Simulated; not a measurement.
Consider TiO2 (model structure).

The cell holds 3 atoms: 1 Ti and 2 O. Cell: a = 2.870 Å, b = 2.870 Å, c = 16.930 Å, α = 90.0°, β = 90.0°, γ = 120.0°. All S replaced by O in a single layer of TiS2. Vacuum lies along c.

```xyz
3
Lattice="2.8696 0.0000 0.0000 -1.4348 2.4852 0.0000 0.0000 0.0000 16.9300" Properties=species:S:1:pos:R:3
Ti    0.0000    0.0000    8.4650
O     1.4348    0.8284    9.4300
O     0.0000    1.6568    7.5000
```

Computed with an electronic-structure code: DFT, PBE, plane-wave PAW, default files, scalar-relativistic, independent-particle optical response without local fields. Settings: response mesh 21×21×1, line width 0.15 eV, cutoff 420 eV, fixed occupations, geometry relaxed. Values taken over the cell's volume include its vacuum. The atoms keep their fractional positions in the strained cell; they aren't relaxed. Excitons and phonon-assisted transitions are missing, and so are local fields; PBE gaps are as a rule too small, which pulls the onset down and the polarisability up.

Predict the Im polarisability per area against photon energy.

Light drives vertical transitions, so the absorption sets in only above the least direct gap, 3.16 eV, apart from the broadening. Distinct peaks of the Im polarisability per area, E ∥ x or y stand at 4.50, 5.15, 6.30, 6.90 and 8.15 eV; the one at 8.15 eV is strongest. It passes 3 % of its top at 3.05 eV.

The Im polarisability per area, E ∥ x or y has structure finer than the step of the table below, so its rows give means over 0.25 eV, whole bins alone (the curve runs from 0 to 12 eV). Peaks (eV: height): 4.500: 3.73, 5.150: 3.65, 6.300: 2.28, 6.900: 4.49, 8.150: 4.62, 10.900: 1.05.

The Im polarisability per area, E ∥ x or y by photon energy; means over each step:

```
photon energy (eV)  Im polarisability per area, E ∥ x or y (Å)
              2.50                                           0
              2.75                                     0.00140
              3.00                                       0.207
              3.25                                        1.24
              3.50                                        1.78
              3.75                                        2.37
              4.00                                        2.77
              4.25                                        3.02
              4.50                                        3.55
              4.75                                        2.34
              5.00                                        2.73
              5.25                                        3.32
              5.50                                        2.50
              5.75                                        1.73
              6.00                                        1.39
              6.25                                        2.10
              6.50                                        1.65
              6.75                                        3.20
              7.00                                        3.98
              7.25                                        3.33
              7.50                                        3.54
              7.75                                        3.88
              8.00                                        4.14
              8.25                                        4.03
              8.50                                        2.24
              8.75                                        2.00
              9.00                                        1.93
              9.25                                        1.16
              9.50                                       0.693
              9.75                                       0.898
             10.00                                       0.772
             10.25                                       0.439
             10.50                                       0.408
             10.75                                       0.794
             11.00                                       0.890
             11.25                                       0.416
             11.50                                       0.251
             11.75                                       0.170
```

Measured cost: 6.3 s on 4 threads of Intel Xeon 6975P-C (Granite Rapids), shared host (SCF and optical response, PBE, TiO2, 3 atoms, k-mesh 11×11×1, cutoff 420 eV, dense mesh 21×21×1).

[Logs are printed without paths, hosts, clocks, repeated set-up lines and the standing remarks that a program may print on its own settings, such as how far it seeks lower states.]

[Hosts, paths, dates, database ids (printed as entryN), source tags and the programs' standing remarks are cut or masked in the printed files.]
